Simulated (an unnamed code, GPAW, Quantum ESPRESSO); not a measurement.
# Monolayer Al2ZnS4: surface electronic structure, part 8 of 8

Aim: the bands that angle-resolved photoemission would see on monolayer Al2ZnS4, and the vacuum level.

unnamed code, Quantum ESPRESSO 7.5 and GPAW 26.7.0; DFT, LDA, plane-wave PAW, default files, scalar-relativistic (the session's first sound run).

So far, work function, upper face (eV): step 3 (relaxing the atoms, LDA) 6.96; step 4 (layer-resolved bands, DOS and potential, LDA) 6.96; step 5 (with PBEsol) 6.76; step 7 (Quantum ESPRESSO: planar potential) 6.96.

### 10. GPAW, plane waves

This step: DFT, LDA, PAW datasets of GPAW, plane waves, scalar-relativistic (GPAW 26.7.0).

GPAW, with its own PAW datasets and plane waves, is a further check on the main run's cell.

File run.py:

```python
import json
import numpy as np
from ase import Atoms
from ase.parallel import paropen
from gpaw import GPAW, PW, FermiDirac, Mixer, MixerDif, setup_paths

atoms = Atoms(['S', 'Zn', 'S', 'Al', 'S', 'Al', 'S'],
              cell=[[3.688018, 0.0, 0.0], [-1.844009, 3.193917, 0.0], [0.0, 0.0, 24.011672]],
              scaled_positions=[[0.666667, 0.333333, 0.676491], [0.333333, 0.666667, 0.652682], [0.333333, 0.666667, 0.548439], [0.666667, 0.333333, 0.504315], [-0.0, -0.0, 0.446961], [-0.0, -0.0, 0.356281], [0.666667, 0.333333, 0.319171]],
              pbc=(True, True, False))
params = dict(mode=PW(420),
              xc='LDA',
              kpts={'size': (12, 12, 1), 'gamma': True},
              occupations=FermiDirac(0.05),
              nbands=-9,
              maxiter=200,
              txt='gs.txt',
              mixer=Mixer(0.05, 8, 80),
              poissonsolver={'dipolelayer': 'xy'})
atoms.calc = calc = GPAW(**params)
atoms.get_potential_energy()
ef = calc.get_fermi_level()
nk, ns = len(calc.get_ibz_k_points()), calc.get_number_of_spins()
out = dict(free=atoms.get_potential_energy(force_consistent=True), ef=ef, nel=calc.get_number_of_electrons(), cell=atoms.cell[:], frac=atoms.get_scaled_positions(wrap=False),
           eig=[[calc.get_eigenvalues(k, s) for k in range(nk)] for s in range(ns)], forces=atoms.get_forces(apply_constraint=False))
out['v'] = calc.get_electrostatic_potential().mean(axis=(0, 1))
out['site_potential'] = calc.get_atomic_electrostatic_potentials()
dos = calc.dos(shift_fermi_level=False)
e = ef + np.arange(-30, 12, 0.05)
out['e'], out['dos'] = e - ef, dos.raw_dos(e, width=0.15)
kpts = [[0.333333, 0.333333, 0.0], [0.316667, 0.316667, 0.0], [0.3, 0.3, 0.0], [0.283333, 0.283333, 0.0], ..., [0.35, 0.3, 0.0]]  # list cut here
bands = calc.fixed_density(kpts=kpts, symmetry='off', txt='bands.txt', convergence={'bands': -2})
out['band_e'] = [[bands.get_eigenvalues(k, s) for k in range(len(kpts))] for s in range(ns)]
bands.write('bands.gpw', mode='all')
with paropen('out.json', 'w') as f:
    json.dump(out, f, default=lambda a: a.tolist())
```

The run is started by

```bash
OMP_NUM_THREADS=1 mpirun -n 8 gpaw python run.py > run.log
```

Numbers of over 12 decimals in the logs are rounded to 6 here.

The log of the run:

```text
__  _  _
 | _ |_)|_||  |
 |__||  | ||/\| - 26.7.0

units:  Angstrom and eV
cores:  8
OpenMP: True

Versions:

Paths:

Git-hashes:

OMP_NUM_THREADS: 1

Environment variables:
  GPAW_CPUPY:          False
  GPAW_DEBUG:          False
  GPAW_MPI_BACKEND:    cgpaw
  GPAW_MPI_OPTIONS:    None
  GPAW_NO_C_EXTENSION: False
  GPAW_NO_GPU_MPI:     False
  GPAW_TRACE:          False
  GPAW_USE_GPUS:       False

Input parameters:
  mode=PW(ecut=420.0),
  kpts=MonkhorstPack(size=(12, 12, 1), gamma=True),
  maxiter=200,
  mixer=Pulay(name='pulay', nmaxold=8, beta=0.05, weight=80, sigma=0.015, g_ss=None),
  nbands=-9,
  occupations=Occupations(name='fermi-dirac', width=0.05, fixmagmom=False),
  poissonsolver=PoissonSolver(dipolelayer='xy'),
  xc=XC(name='LDA')

Diagonalizing LCAO Hamiltonian
Converting LCAO to pw mode

        Zn  S

        S

            Al

       S

       Al
            S

Atoms  # Å, Bohr magnetons
|   | symbol |         x |        y |         z |    initial magnetic moments |
|---|--------|-----------|----------|-----------|-----------------------------|
| 0 |      S |  1.844011 | 1.064638 | 16.243680 | ( 0.0000,  0.0000,  0.0000) |
| 1 |     Zn | -0.000002 | 2.129279 | 15.671986 | ( 0.0000,  0.0000,  0.0000) |
| 2 |      S | -0.000002 | 2.129279 | 13.168937 | ( 0.0000,  0.0000,  0.0000) |
| 3 |     Al |  1.844011 | 1.064638 | 12.109446 | ( 0.0000,  0.0000,  0.0000) |
| 4 |      S |  0.000000 | 0.000000 | 10.732281 | ( 0.0000,  0.0000,  0.0000) |
| 5 |     Al |  0.000000 | 0.000000 |  8.554903 | ( 0.0000,  0.0000,  0.0000) |
| 6 |      S |  1.844011 | 1.064638 |  7.663829 | ( 0.0000,  0.0000,  0.0000) |

Unit cell  # Å
| periodic |         x |        y |         z |   lengths |     angles |
|----------|-----------|----------|-----------|-----------|------------|
|      yes |  3.688018 | 0.000000 |  0.000000 |  3.688018 |  90.000000 |
|      yes | -1.844009 | 3.193917 |  0.000000 |  3.688018 |  90.000000 |
|       no |  0.000000 | 0.000000 | 24.011672 | 24.011672 | 120.000002 |

Number of symmetries: 1
Symmetry operations  # r_c * U_cc + t_c -> r_c
|   | kind |            matrix            |
|---|------|------------------------------|
| 0 |  E   |  1, 0, 0,  0, 1, 0,  0, 0, 1 |

BZ-sampling:
  Number of BZ points: 144
  Number of IBZ points: 74

  Monkhorst-Pack size: [12, 12, 1]
  Monkhorst-Pack shift: [0.041667, 0.041667, 0.0]

K-points  # in reciprocal-cell coordinates
|     |                                coordinates |     weight |
|-----|--------------------------------------------|------------|
|   0 | ( -0.00000000,  -0.00000000,   0.00000000) | 0.00694444 |
|   1 | ( -0.00000000,   0.08333333,   0.00000000) | 0.01388889 |
|   2 | ( -0.00000000,   0.16666667,   0.00000000) | 0.01388889 |
|   3 | ( -0.00000000,   0.25000000,   0.00000000) | 0.01388889 |
|   4 | ( -0.00000000,   0.33333333,   0.00000000) | 0.01388889 |
|   5 | ( -0.00000000,   0.41666667,   0.00000000) | 0.01388889 |
|   6 | ( -0.00000000,   0.50000000,   0.00000000) | 0.00694444 |
|   7 | (  0.08333333,  -0.41666667,   0.00000000) | 0.01388889 |
|   8 | (  0.08333333,  -0.33333333,   0.00000000) | 0.01388889 |
|   9 | (  0.08333333,  -0.25000000,   0.00000000) | 0.01388889 |
| ... |                                            |            |
|  73 | (  0.50000000,   0.50000000,   0.00000000) | 0.00694444 |

Plane wave coefficients: 5580
Cutoff: 420.0 eV

Spin-components: 1 (collinear spins)
Bands:           30
Projectors:      36
Spin-degeneracy: 2
Datatype:        complex128

  Storage: CPU
  Wave functions: 197_242_560 bytes (24_655_320 per core)
  Projectors: 210_392_064 bytes (26_299_008 per core)

Parallelization:
  kpt:    8
  domain: 1
  band:   1

Density:
  Valence electrons: 42.0
  Components: 1
  Grid points: [ 18  18 120]
  Charge: 0.0  # |e|

Potential:
  Grid points: [ 18  18 120]

species:
  S:
    name:    Sulfur
    Z:       16.0
    valence: 6
    core:    10
    charge:  0.0  # [|e|]
    file:    S.LDA.gz
    compensation charges:
      type: gauss
      rc: 0.24  # [Å]
      lmax: 2
    cutoffs:
      filter: 1.77  # [Å]
      core: 1.66  # [Å]
    projectors
    | kind |    occ | energy [eV] | rcut [Å] |
    |------|--------|-------------|----------|
    |   3s |  2.000 |     -17.278 |    0.974 |
    |   3p |  4.000 |      -7.106 |    0.979 |
    |    s |        |       9.933 |    0.974 |
    |    p |        |      20.105 |    0.979 |
    |    d |        |       0.000 |    0.900 |

    Using partial waves for S as LCAO basis

  Zn:
    name:    Zinc
    Z:       30.0
    valence: 12
    core:    18
    charge:  0.0  # [|e|]
    file:    Zn.LDA.gz
    compensation charges:
      type: gauss
      rc: 0.37  # [Å]
      lmax: 2
    cutoffs:
      filter: 2.14  # [Å]
      core: 2.28  # [Å]
    projectors
    | kind |    occ | energy [eV] | rcut [Å] |
    |------|--------|-------------|----------|
    |   4s |  2.000 |      -6.218 |    1.286 |
    |   4p |  0.000 |      -1.230 |    1.270 |
    |   3d | 10.000 |     -10.426 |    1.180 |
    |    s |        |      20.994 |    1.286 |
    |    p |        |      25.981 |    1.270 |
    |    d |        |      16.786 |    1.180 |

    Using partial waves for Zn as LCAO basis

  Al:
    name:    Aluminium
    Z:       13.0
    valence: 3
    core:    10
    charge:  0.0  # [|e|]
    file:    Al.LDA.gz
    compensation charges:
      type: gauss
      rc: 0.34  # [Å]
      lmax: 2
    cutoffs:
      filter: 1.91  # [Å]
      core: 2.36  # [Å]
    projectors
    | kind |    occ | energy [eV] | rcut [Å] |
    |------|--------|-------------|----------|
    |   3s |  2.000 |      -7.830 |    1.085 |
    |   3p |  1.000 |      -2.783 |    1.085 |
    |    s |        |      19.382 |    1.085 |
    |    p |        |      24.428 |    1.085 |
    |    d |        |       0.000 |    1.085 |

    Using partial waves for Al as LCAO basis

Reference energy: -105243.080092  # eV

eigensolver:
  PPCG
  Converge bands: occupied
  niter=2

density mixing:
  Pulay-Mixer
  Linear mixing parameters: 0.05
  Old densities: 8
  Fourier metric: weight=80, sigma=0.015

occupation numbers:
  Fermi-Dirac:
    width: 0.0500  # eV

<gpaw.new.pw.poisson.DipoleLayerPWPoissonSolver object at 0x4cbbb0c48dd0>
xc functional:
  name: None

convergence criteria:
- Maximum [total energy] change in last 3 cyles: 0.0005 eV / valence electron
- Maximum integral of absolute [dens]ity change: 0.0001 electrons / valence electron
- Maximum integral of absolute [eigenst]ate change: 4e-08 eV^2 / valence electron
maximum number of iterations: 200

SCF iterations
|iter     |      energy | eigst |  dens |
|---------|-------------|-------|-------|
|iter:   1|  -36.224444 | +0.37 |       |
|iter:   2|  -36.048568 | -0.94 | -1.00 |
|iter:   3|  -35.535195 | -1.82 | -1.05 |
|iter:   4|  -35.214720 | -1.47 | -1.17 |
|iter:   5|  -35.178563 | -2.47 | -1.40 |
|iter:   6|  -35.157928 | -2.53 | -1.52 |
|iter:   7|  -35.150332 | -2.66 | -1.76 |
|iter:   8|  -35.149590c| -3.81 | -2.09 |
|iter:   9|  -35.147672c| -3.64 | -2.29 |
|iter:  10|  -35.147649c| -5.03 | -2.89 |
|iter:  11|  -35.147523c| -4.78 | -2.90 |
|iter:  12|  -35.147572c| -4.95 | -3.20 |
|iter:  13|  -35.147563c| -5.00 | -3.28 |
|iter:  14|  -35.147554c| -6.91 | -3.69 |
|iter:  15|  -35.147549c| -7.25 | -3.75 |
|iter:  16|  -35.147550c| -7.55c| -3.86 |
|iter:  17|  -35.147550c| -7.22 | -3.96 |
|iter:  18|  -35.147549c| -7.99c| -4.02c|

Converged in 18 steps
Energy contributions relative to reference atoms: (reference = -105243.080092)

Energy contributions:
  Kinetic:          36.555067
  Coulomb:         -31.984652
  Zero:              0.051331
  External:          0.000000
  Xc:              -39.766106
  Entropy:          -0.006378
  Spinorbit:         0.000000
  ----------------------------
  Free energy:     -35.150738
  Extrapolated:    -35.147549

dipole moment: (-7.793965, -16.438218, -0.214513)  # |e|*Ang

Fermi level: -0.122
Eigenvalues  # (at kpt = [-0.000, -0.000, 0.000])
| band index |      eig [eV] | occ [0-2] |
|------------|---------------|-----------|
|          0 |       -16.015 |     2.000 |
|        ... |               |           |
|         11 |        -4.456 |     2.000 |
|         12 |        -4.456 |     2.000 |
|         13 |        -3.613 |     2.000 |
|         14 |        -3.136 |     2.000 |
|         15 |        -3.136 |     2.000 |
|         16 |        -2.630 |     2.000 |
|         17 |        -2.630 |     2.000 |
|         18 |        -1.071 |     2.000 |
|         19 |         0.165 |     0.006 |
|         20 |         0.165 |     0.006 |
|         21 |         0.188 |     0.004 |
|         22 |         1.568 |     0.000 |
|         23 |         1.891 |     0.000 |
|         24 |         2.555 |     0.000 |
|         25 |         2.555 |     0.000 |
|         26 |         3.060 |     0.000 |
|        ... |               |           |
|         29 |         3.916 |     0.000 |

No gap
No difference between direct/indirect transitions
vacuum-level: 5.193  # V
Workfunctions: 6.962, 3.667 eV (top, bottom)

Forces  # eV/Ang
|        x |        y |        z |
|----------|----------|----------|
| -0.00004 |  0.00002 |  0.07398 |  # S    0
|  0.00004 | -0.00002 |  0.10228 |  # Zn   1
|  0.00002 | -0.00001 |  0.02307 |  # S    2
| -0.00002 |  0.00001 |  0.01718 |  # Al   3
|  0.00000 | -0.00000 |  0.00411 |  # S    4
|  0.00001 | -0.00001 | -0.09160 |  # Al   5
| -0.00001 |  0.00001 | -0.12122 |  # S    6

  Init:     2.105  # ╸
  Forces:   0.614  #

Max RSS: 321.836  # MiB
```

This step gave:

```
free energy               : -35.15 eV
Fermi energy              : -0.1220 eV
work function, upper face : 6.962 eV
work function, lower face : 3.667 eV
DOS at the Fermi level    : 0.879 states/eV/cell
```

A(k,E), total over k along the path and E. Zero: Fermi level.

Ten even steps from '_' (0.18 eV⁻¹) to '@' (6.75 eV⁻¹), each cell a mean:
```
::::..::::--::::::::--------==--::......____________..--::::
::::::::::::::::::::----------::::..........______..::....::
............::::::..__......________............::::........
__________________....______........____..........__....____
____________________..::--::::____......__________....______
__________________..::--====::....____..............________
................::::::..__..::::::::......::::::::..........
__________....::::--::......::--::::::--::::......__________
__________........______________..______..........__________
________........__________________..______________....______
....::::::..........::::::::::....::--::..............::....
::::::....::::::------======--::......::----------::::::::::
......::::----------============--::....__________..::......
--::::::::::::....----::::::::::--====--::....____....::::--
--------::::..::--::::::--::::::::..::--==------------------
::::::--::::::----------::------------::::========--::::::::
----::::::::----------::::::------::--------========--------
++====----========--::::::::::--====------======++++++++++++
%%%%%%@@@@@@%%##****++++++++++****######**##******##%%%%%%%%
====++**++****++==================++****++++==========++====
::::::::::............................::::::..........::::::
::::....__..............................__............::::::
```
Columns: k along the path (Å⁻¹) from 0 to 2.69; rows upwards: E (eV) from -7.7 to 2.65.

Peaks of A(k,E) at the labelled points: for each region the eleven nearest the zero at most, each over 6 % of that point's highest, and the highest may be left out; weight and spread sum the levels within three half widths or 0.3 eV, so near peaks share levels. Peaks of the spectral function, the first 40 of 103 rows:

```csv
point,weight on,E (eV),A (1/eV),weight near the peak,rms spread of levels (eV)
K,total,-7.02,2.413,2,0.234
K,total,-6.18,6.613,6,0.215
K,total,-5,2.535,3,0.407
K,total,-4.5,2.415,3,0.44
K,total,-3.9,3.59,3,0.277
K,total,-2.92,2.019,2,0.274
K,total,-2.4,1.923,2,0.274
K,total,-0.46,1.68,1,0
K,total,1.78,2.039,2,0.208
K,total,2.18,2.304,3,0.315
K,total,2.5,2.129,2,0.177
K,top,-6.08,3.432,3.602,0.292
K,top,-5.54,2.021,2.771,0.267
K,top,-4.5,1.178,0.646,0.092
K,top,-3.9,0.523,0.814,0.255
K,top,-2.92,1.373,1.041,0.233
K,top,-2.42,0.598,1.041,0.233
K,top,-0.46,1.519,0.941,0
K,middle,-7.48,1.573,0.981,0.11
K,middle,-6.26,2.297,2.129,0.252
K,middle,-5.72,1.345,1.689,0.267
K,middle,-5,1.045,0.881,0.32
K,middle,-4.5,0.801,1.146,0.461
K,middle,-3.9,1.592,1.216,0.253
K,middle,-2.92,0.446,0.643,0.239
K,middle,-2.38,0.843,0.643,0.239
K,middle,2.18,1.12,1.036,0.247
K,bottom,-7.02,1.545,0.943,0.068
K,bottom,-6.28,0.816,0.588,0.198
K,bottom,-5,0.779,0.501,0.193
K,bottom,-3.92,1.197,0.761,0.125
K,bottom,-2.4,0.121,0.078,0.261
K,bottom,1.78,1.29,0.939,0.175
K,bottom,2.52,1.308,0.937,0.149
Γ,total,-5.06,2.179,1,0
Γ,total,-4.34,3.611,2,0
Γ,total,-3.46,2.484,3,0.225
Γ,total,-3.02,4.011,5,0.37
Γ,total,-2.52,3.823,4,0.253
Γ,total,-0.94,1.861,1,0
```

The planar mean, electrostatic potential oscillates, so the rows of the table below give means over windows of 1 Å about each position, cut where the curve ends. Its maxima inside the range that stand out by 2 % of the span (Å: eV): 9.7: 0.718, 11.4: -5.01, 12.5: -8.55, 14.4: 3.72, 22.7: 6.96. Its minima: 7.7: -17.5, 10.7: -14.0, 12.1: -9.75, 13.1: -14.9, 16.2: -16.3.

From the Fermi level. Table of planar mean, electrostatic potential by z; means over each step:

```csv
z (Å),"planar mean, electrostatic potential (eV)"
0,4.27
1,3.67
2,3.67
3,3.67
4,3.67
5,3.65
6,3.30
7,-3.21
8,-14.3
9,-5.83
10,-1.96
11,-9.59
12,-8.18
13,-11.4
14,0.730
15,-0.0542
16,-13.0
17,1.23
18,6.68
19,6.95
20,6.96
21,6.96
22,6.96
23,6.96
```

The DOS has structure finer than the step of the table below, so its rows give means over 1 eV, whole bins alone (the curve runs from -17.2 to 3.7 eV). Peaks (eV: height): -13.3: 5.56, -7.5: 4.03, -6.0: 16.9, -4.4: 5.91, -2.6: 6.40, -0.6: 5.84, 2.1: 4.23.

Table of DOS by E, zero at the Fermi level; means over each step:

```csv
E (eV),DOS (states/eV/cell)
-16,0.362
-15,2.33
-14,1.57
-13,1.76
-12,1.74
-11,0.241
-10,0
-9,0.212
-8,1.69
-7,3.39
-6,11.0
-5,4.45
-4,4.13
-3,3.87
-2,1.77
-1,2.48
0,1.53
1,1.61
2,3.23
3,2.59
```

Levels are drawn here with a half width of 0.2 eV, so heights of A(k,E) don't compare between steps with other widths.

### 11. Cross-check between programs

Each program ran the same cell and functional with its own potentials and basis. Levels are from each run's zero of energy.

```csv
quantity,unnamed code,QE,GPAW
"work function, upper face (eV)",6.96,6.96,6.96
level at K (eV),-2.38,-2.38,-2.38
level at K (eV),-0.47,-0.48,-0.47
level at K (eV),1.76,1.77,1.76
level at K (eV),2.18,2.17,2.18
level at Γ (eV),-0.95,-0.96,-0.95
level at Γ (eV),0.29,0.29,0.29
level at Γ (eV),0.31,0.29,0.31
level at Γ (eV),1.69,1.68,1.69
level at M (eV),-1.27,-1.27,-1.27
level at M (eV),-0.57,-0.57,-0.57
level at M (eV),-0.20,-0.20,-0.20
level at M (eV),1.02,1.01,1.02
```

### 12. What came out

```json
{
  "work function": "6.96 eV (other face 3.67 eV)"
}
```

**Reading.** The Fermi level of monolayer Al2ZnS4 lies 6.96 eV (other face 3.67 eV) below the vacuum. At 21.2 eV the valence spectrum has its highest listed peaks within 10.6 eV at 0.6 eV (S 3p), 2.6 eV (S 3p), 3.3 eV (S 3p), 4.3 eV (S 3p) and 6.2 eV (S 3p). At 1486.7 eV the valence spectrum has its highest listed peak within 13 eV at 6.1 eV (Zn 3d). The shell named is the one with most of the intensity, cross sections included, not always the one with most states there. In the main run, from 1486.7 eV towards hard X-rays the S 3s share grows by 43 points, as its cross section falls more slowly with photon energy than those of the shells it gains on. With PBEsol, the work function moves from 6.96 to 6.76 eV. The plane-wave programs agree on the work function, upper face to 0.01 eV. Over the 12 levels in this table, those of QE differ from the unnamed code's by 0.008 eV on average and 0.016 eV at most, matching each to the nearest level within 0.3 eV. Over the 12 levels in this table, those of GPAW differ from the unnamed code's by 0.001 eV on average and 0.003 eV at most, matching each to the nearest level within 0.3 eV. The structure comes from a computed Materials Project entry, not from a measurement. The in-plane lattice is the parent's, not this functional's own. Semilocal functionals put filled localised shells such as Zn 3d too near the top of the filled states. Small or evenly spaced maxima in the DOS and spectra can be ripples of the k-mesh.

[Logs are printed without paths, hosts, clocks, repeated set-up lines and the standing remarks that a program may print on its own settings, such as how far it seeks lower states.]

[Hosts, paths, dates, database ids (printed as entryN), source tags and the programs' standing remarks are cut or masked in the printed files.]

[Maps of the electrostatic potential energy from the unnamed code leave out the sawtooth potential of an applied field or a dipole correction, so their vacuum need not be flat; work functions include it.]
